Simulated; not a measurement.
# Charge state 0 of La_Ca in CaO (Fm-3m), part 2 of 2

One charge state (0) of a substitutional impurity in CaO (Fm-3m), run in a cell of 54 host atoms with 1 Ca taken out and 1 La put in.

Plane-wave PAW DFT, r2SCAN; relaxation and single points of a defect supercell.

So far: The structure; Geometry, r2SCAN.

## 2. Geometry, r2SCAN (continued)

Level of this step: plane-wave PAW DFT, r2SCAN; relaxation of all atoms of a defect supercell; PAW set soft_1.

Step by step:

| step | energy less that of the first step (eV) | largest force component (eV/Å) |
| --- | --- | --- |
| 1 | 0.0000 | 1.2945 |
| 2 | 0.1331 | 1.4927 |
| 3 | -0.7494 | 0.1539 |
| 4 | -0.4425 | 0.6798 |
| 5 | -0.7678 | 0.0213 |
| 6 | -0.7683 | 0.0151 |

Relaxation steps 2, 4 were tried and not accepted.

The atoms that moved most (Å, from the sites as typed, ahead of the random displacement, the mean shift of all atoms taken out):

| atom | dx | dy | dz | length |
| --- | --- | --- | --- | --- |
| O32 | 0.013 | -0.047 | 0.012 | 0.050 |
| O46 | -0.014 | 0.045 | -0.014 | 0.049 |
| O28 | 0.014 | 0.013 | -0.044 | 0.048 |
| O50 | -0.014 | -0.013 | 0.043 | 0.047 |
| O44 | -0.042 | 0.014 | 0.014 | 0.047 |
| O34 | 0.041 | -0.013 | -0.015 | 0.046 |
| Ca21 | 0.031 | -0.032 | 0.000 | 0.045 |
| Ca13 | -0.032 | 0.000 | 0.032 | 0.045 |

The largest force component ends at 0.0151 eV/Å, within the tolerance of 0.02 eV/Å. The energy fell by 0.77 eV, counted from the randomly displaced start.

Neighbours of La51 at the end:

| atom | distance (Å) |
| --- | --- |
| O44 | 2.439 |
| O34 | 2.440 |
| O50 | 2.441 |
| O28 | 2.441 |
| O46 | 2.443 |
| O32 | 2.445 |
| Ca15 | 3.421 |
| Ca33 | 3.422 |
| Ca45 | 3.422 |
| Ca49 | 3.422 |
| Ca53 | 3.423 |
| Ca39 | 3.424 |
| Ca9 | 3.434 |
| Ca47 | 3.434 |
| Ca13 | 3.435 |
| Ca37 | 3.436 |

## 3. Single point on the relaxed structure

Defect states can disperse in a cell of this size, so the energy is taken again at a 2×2×2 shifted mesh, on the relaxed structure. This run also reports how far each state near the gap is spread, and the spin density at the nuclei.

The sampling is now a 2×2×2 shifted mesh.

q0_M1.point/input.yaml

```yaml
crystal:
  checkpoint: "../q0_M1.relax.run"
  host: checkpoint
basis:
  ecutwfc: 500
  xc_grid: 2
hamiltonian:
  xc: r2scan
  pseudopotentials: { kind: paw, paw: { folder: soft_1 } }
kpoints:
  mp_grid: { grid: [2, 2, 2], shift: [0.5, 0.5, 0.5] }
magnetization:
  spin_polarized: true
  initial_magnetization: 1
  spin_locking: { lock_magnetization: hard }
scf:
  occupations: { method: fermi_dirac, width: 0.01 }
  max_iter: 60
output:
  forces: true
  eigenvalues: true
  charged_corrections:
    epsilon: 3.85
    static_epsilon: 16.67
    defect_position: [0.666667, 0.666667, 0.333333]
  eigenstates: { localisation: true }
  populations: true
  efg: {}
checkpoint:
  read: "../q0_M1.relax.run"
  write: "../q0_M1.point.run"
  compress: false
  write_wavefunctions: false
  write_every: 100000
```

On the command line:

```
$ dft run input.yaml --threads 4 --pin off --max-ram 7536MiB --backend cpu --events-out ev --progress --plain --runs-dir out
```

Numbers of over 12 decimals in the logs are rounded to 6 here.

Log:

```text
[...]
crystal.checkpoint: the structure is that of <dir>, a `relax` run, at its step 6: its result, under r2scan at a charge of 0 e; 54 atoms read, 0 with a starting moment; crystal.structure_sha256 for this input is
La: projections on atomic orbitals take those of the free atom [Kr 4d10] 4f0 5s2 5p6 5d1 6s2, of charge +0.00 (hamiltonian.pseudopotentials.projection_atoms); the dataset's partial waves leave at most 1.9e-5 of an orbital's norm unspanned inside its sphere
La: output.efg is read without spin–orbit coupling, which moves field gradients at and beside such atoms by some per cent and up to a factor of two; PAW files take it under magnetization.noncollinear and magnetization.spin_orbit
[...]
Crystal: 54 atoms, lattice volume = 744.345 Å³
Basis set: ecut = 500 eV, 18883 PW (Γ), exchange–correlation on 150×150×150 points (8 copies of the dense FFT grid, shifted against one another)
Bands: 271, of which v1, the nominal top of the filled ones, is band 217 counted from 1 (216 counted from 0)
Symmetry: 1 space group operations
[...]
k-points: 4 of 8 (time reversal used)
[...]
Stability of the state it starts from, as read at its close in the collinear treatment: not read, because the mixer in use, unlike msr1, does not test its closes by its own steps (another_mixer); its run was given moments
Starting moments: Σ|m| = 1 μB on 54 of 54 sites; this step starts from the density that it was given
[...]
SCF iter  11: F=-69082.204918 eV  HF=-69082.204918 eV  |F-HF|=6.26e-10  |Δ(HF+E_count)|=   1.77e-8  Δρ=5.23e-7 (↑5.23e-7 ↓4.90e-7)  dr2=4.17e-9  dr2_τ=9.31e-11  dr2_m=1.12e-10  M=1.000 μB ∫|m|=1.099 μB  ethr=1.13e-11  ⟨swp⟩=3.8  Hψ=5494  notcnv=0
SCF 1 converged in 11 iterations: F = -69082.204918 eV  dr2 = 4.17e-9
[...]
this state was not tested for a lower state beside it, because the mixer in use, unlike msr1, does not test its closes by its own steps (another_mixer; see scf.mixing.algorithm and scf.lower_state_search)
SCF converged after 11 iterations
Magnetization: 1.0000 μB (217.0000 up, 216.0000 down)
Absolute magnetization: 1.1015 μB (∫|ρ↑−ρ↓|, with the PAW one-centre terms)
[...]
Per-site moments (μB) at R_I (Å): [(0.010868, 0.977297), (-0.000834365, 0.975995), (0.00879353, 0.986191), [... 51 left out ...]
Free energy (F): -69082.204918 eV
[...]
Internal energy: -69082.204682 eV  (E = F + TS)
E sigma→0 (E₀):  -69082.204800 eV
Entropy (-TS):   -0.000235 eV (-0.004 meV/atom)
Fermi energy:    12.007008 (↑ 12.090048, ↓ 9.767709) eV
[...]
--- Forces (eV/Å), atoms counted from 1 ---
  atom   1  Ca     0.01593359     0.01863320    -0.00149070
  atom   2  O     -0.00925198    -0.00507201     0.01433778
  [... 25 atoms left out ...]
  atom  28  O     -0.08474475    -0.07849364     0.13676039
  [... 3 atoms left out ...]
  atom  32  O     -0.07871716     0.15509311    -0.07333008
  atom  33  Ca     0.11261486    -0.08958848    -0.10099088
  atom  34  O     -0.12139375     0.08168790     0.08999816
  [... 9 atoms left out ...]
  atom  44  O      0.12193118    -0.08438232    -0.08808353
  atom  45  Ca    -0.08813263     0.11016127    -0.08810086
  atom  46  O      0.08728921    -0.14844195     0.08219804
  [... 2 atoms left out ...]
  atom  49  Ca    -0.09275278    -0.08693211     0.10529570
  atom  50  O      0.08565663     0.08006475    -0.12958674
  atom  51  La     0.01128465    -0.01352915     0.00205300
  [... 3 atoms left out ...]
  max |Σ_I F_I| component: 3.94e-2 eV/Å
--- PAW observables at the nuclei: V_zz in 10²¹ V/m², potentials from the cell's mean, atoms counted from 1 ---
  [... 54 lines on atoms farther from the defect left out ...]
  atom  28  O  V_zz =    -1.480897   η = 0.0045   by run symmetry: allowed
            electrostatic potential = -624.935250 V   contact ρ = 2155.489840 e/Å³   contact ρ_s (e/Å³): all electrons -0.013578, valence -0.017806
  [... 6 lines on atoms farther from the defect left out ...]
  atom  32  O  V_zz =    -1.456050   η = 0.0056   by run symmetry: allowed
[...]
atom  33  Ca V_zz =    +0.557242   η = 0.3991   by run symmetry: allowed
[...]
atom  34  O  V_zz =    -1.479434   η = 0.0046   by run symmetry: allowed
[...]
atom  44  O  V_zz =    -1.491050   η = 0.0044   by run symmetry: allowed
[...]
atom  45  Ca V_zz =    +0.550561   η = 0.4142   by run symmetry: allowed
[...]
atom  46  O  V_zz =    -1.473755   η = 0.0044   by run symmetry: allowed
[...]
atom  49  Ca V_zz =    +0.555472   η = 0.4176   by run symmetry: allowed
[...]
atom  50  O  V_zz =    -1.473546   η = 0.0060   by run symmetry: allowed
[...]
atom  51  La V_zz =    +1.216398   η = 0.2995   by run symmetry: allowed
[...]
--- Band table (eV; the first three rows and the last of 8) ---
[...]
[... further k-points left out ...]
--- Löwdin populations: 54 sites ---
  site symbol       q [e]    m [muB]
     0     Ca      8.3337     0.0008
     1      O      7.3660    -0.0016
  [... 25 atoms left out ...]
    27      O      7.1651    -0.0007
  [... 3 atoms left out ...]
    31      O      7.1668    -0.0007
    32     Ca      8.3220     0.0014
    33      O      7.1643    -0.0007
  [... 9 atoms left out ...]
    43      O      7.1640    -0.0007
    44     Ca      8.3219     0.0014
    45      O      7.1657    -0.0007
  [... 2 atoms left out ...]
    48     Ca      8.3220     0.0014
    49      O      7.1648    -0.0007
    50     La     10.5895     0.2463
  [... 3 atoms left out ...]
  spilling = 0.018991 (of n_electrons = 433.000000)
```

It took 3.6 min on 4 threads of Arm Neoverse V2, shared host; peak memory 5.4 GiB; 14 min of CPU time.

Reading the cycles: dr2 is the Hartree energy of the density residual (eV), the measure of convergence; HF is the Harris–Foulkes estimate of the energy, which meets the free energy F at convergence.

Under r2SCAN at a 2×2×2 shifted mesh the largest force component on this structure is 0.16 eV/Å, so it isn't at rest in these settings.

From eigenstates.tsv, first k-point; energies on the run's zero. The participation number counts the atoms that a state is spread over, of 54; bands count from 0.

| spin | band | energy (eV) | occupation | participation | largest share on | share |
| --- | --- | --- | --- | --- | --- | --- |
| down | 210 | 7.297 | 1.00 | 15.4 | O6 | 0.15 |
| down | 211 | 7.298 | 1.00 | 15.0 | O6 | 0.15 |
| down | 212 | 7.312 | 1.00 | 19.2 | O8 | 0.08 |
| down | 213 | 7.429 | 1.00 | 25.4 | O16 | 0.06 |
| down | 214 | 7.566 | 1.00 | 26.2 | O20 | 0.05 |
| down | 215 | 7.566 | 1.00 | 26.2 | O16 | 0.05 |
| down | 216 | 12.155 | 0.00 | 32.6 | La51 | 0.11 |
| down | 217 | 12.207 | 0.00 | 31.8 | La51 | 0.11 |
| down | 218 | 12.208 | 0.00 | 31.9 | La51 | 0.11 |
| down | 219 | 12.657 | 0.00 | 27.3 | La51 | 0.14 |
| down | 220 | 12.762 | 0.00 | 42.1 | La51 | 0.04 |
| up | 211 | 7.297 | 1.00 | 15.2 | O6 | 0.15 |
| up | 212 | 7.312 | 1.00 | 19.2 | O8 | 0.08 |
| up | 213 | 7.427 | 1.00 | 25.4 | O16 | 0.06 |
| up | 214 | 7.567 | 1.00 | 26.3 | O20 | 0.05 |
| up | 215 | 7.567 | 1.00 | 26.2 | O16 | 0.05 |
| up | 216 | 12.041 | 0.99 | 27.6 | La51 | 0.14 |
| up | 217 | 12.145 | 0.00 | 29.5 | La51 | 0.12 |
| up | 218 | 12.146 | 0.00 | 29.6 | La51 | 0.12 |
| up | 219 | 12.581 | 0.00 | 25.6 | La51 | 0.15 |
| up | 220 | 12.722 | 0.00 | 41.8 | La51 | 0.04 |
| up | 221 | 12.722 | 0.00 | 41.8 | La51 | 0.04 |

Löwdin populations of the atoms near the centre, and their excess over far atoms of the same element, which can also hold differences between inequivalent host sites (the log counts sites from 0):

| atom | distance from the centre (Å) | electrons | excess |
| --- | --- | --- | --- |
| La51 | 0.01 | 10.590 | - |
| O44 | 2.44 | 7.164 | -0.202 |
| O32 | 2.44 | 7.167 | -0.199 |
| O50 | 2.44 | 7.165 | -0.201 |
| O28 | 2.44 | 7.165 | -0.201 |
| O34 | 2.44 | 7.164 | -0.201 |
| O46 | 2.45 | 7.166 | -0.200 |
| Ca49 | 3.42 | 8.322 | -0.013 |

The largest moments in the atoms' spheres: La51 0.04, Ca33 0.01, Ca15 0.01, Ca49 0.01, Ca53 0.01, Ca45 0.01 μB.

Contact couplings A = (2/3) μ0 ge μB gN μN ρs / (2S h), for each element's most abundant magnetic isotope:

| atom | isotope | distance from the centre (Å) | contact spin density (e/Å³) | A (MHz) |
| --- | --- | --- | --- | --- |
| La51 | 139La | 0.01 | -0.839 | -79.1 |
| Ca15 | 43Ca | 3.43 | -0.0369 | 1.6 |
| Ca33 | 43Ca | 3.42 | -0.0369 | 1.6 |
| Ca49 | 43Ca | 3.42 | -0.0367 | 1.6 |
| Ca53 | 43Ca | 3.43 | -0.0367 | 1.6 |
| Ca45 | 43Ca | 3.42 | -0.0366 | 1.6 |
| Ca39 | 43Ca | 3.43 | -0.0365 | 1.6 |
| Ca47 | 43Ca | 3.44 | -0.0351 | 1.6 |
| Ca37 | 43Ca | 3.43 | -0.0350 | 1.6 |
| Ca9 | 43Ca | 3.44 | -0.0348 | 1.6 |

From the caveats of place-levels on the r2SCAN run of this state at a 2×2×2 shifted mesh, each cut to its opening words:

- charge 0 (1 μB): its alignment with the host at atomic sites is doubtful: the cell is too small to show whether the defect's potential has decayed: take a larger one
- charge 0 (1 μB): its moments are held at its close (magnetization.spin_locking), by a field of 0.034 eV a Bohr magneton, and its energy and levels are of the state that this [...]
- charge 0 (1 μB): flagged: stability check not made

## 4. Outcome

| Property | Result |
| --- | --- |
| charge | 0 |
| total moment | 1.00 μB, locked in the input |
| energy gained in the first finished relaxation of this state as set up | 0.77 eV, from the randomly displaced start |
| largest displacement from the ideal sites | 0.05 Å |
| neighbours of La51 | O 2.44, O 2.44, O 2.44, O 2.44, O 2.44, O 2.45 Å |
| move of La51 off its site | 0.00 Å |
| states at the filling edge | highest filled above lowest empty |

What this shows: At charge 0 the cell relaxes by 0.77 eV from its start (a figure that depends in part on that start) in its first finished relaxation; after the last one (r2SCAN) atoms stand up to 0.05 Å from the ideal sites. place-levels (r2SCAN) holds charge 0 at 1 μB, and puts (+1/0) at 4.18 eV and (0/−1) at 4.31 eV (with band filling) above the valence top, with a gap of 4.20 eV. The energy fell by 0.768 eV from the randomly displaced start; against the sites as typed, O32 ends farthest off, by 0.05 Å, once the mean shift is taken out. Under r2SCAN at a 2×2×2 shifted mesh, the highest filled level lies above the lowest empty one, over k-points or spin channels, under a smearing of 0.01 eV. Under r2SCAN the spin or a carrier reads as spread out; as far as it is, those hyperfine couplings shrink as the cell grows and aren't those of a centre alone. What this leaves open: r2SCAN makes the gap too small and tends to spread out bound carriers; spin–orbit coupling, which can matter with heavy atoms, is left out; force components of up to 0.16 eV/Å remain in a run at the final settings.

[Logs are printed without paths, hosts, clocks, repeated set-up lines and the standing remarks that a program may print on its own settings, such as how far it seeks lower states.]

[Hosts, paths, dates, database ids (printed as entryN), source tags and the programs' standing remarks are cut or masked in the printed files.]

[A defect's name tells the site on which it was built; relaxed atoms can leave that site.]

[For some hosts the program warned that the k-mesh of the response run may be too coarse for force constants and the static dielectric constant; such warnings are not shown here.]
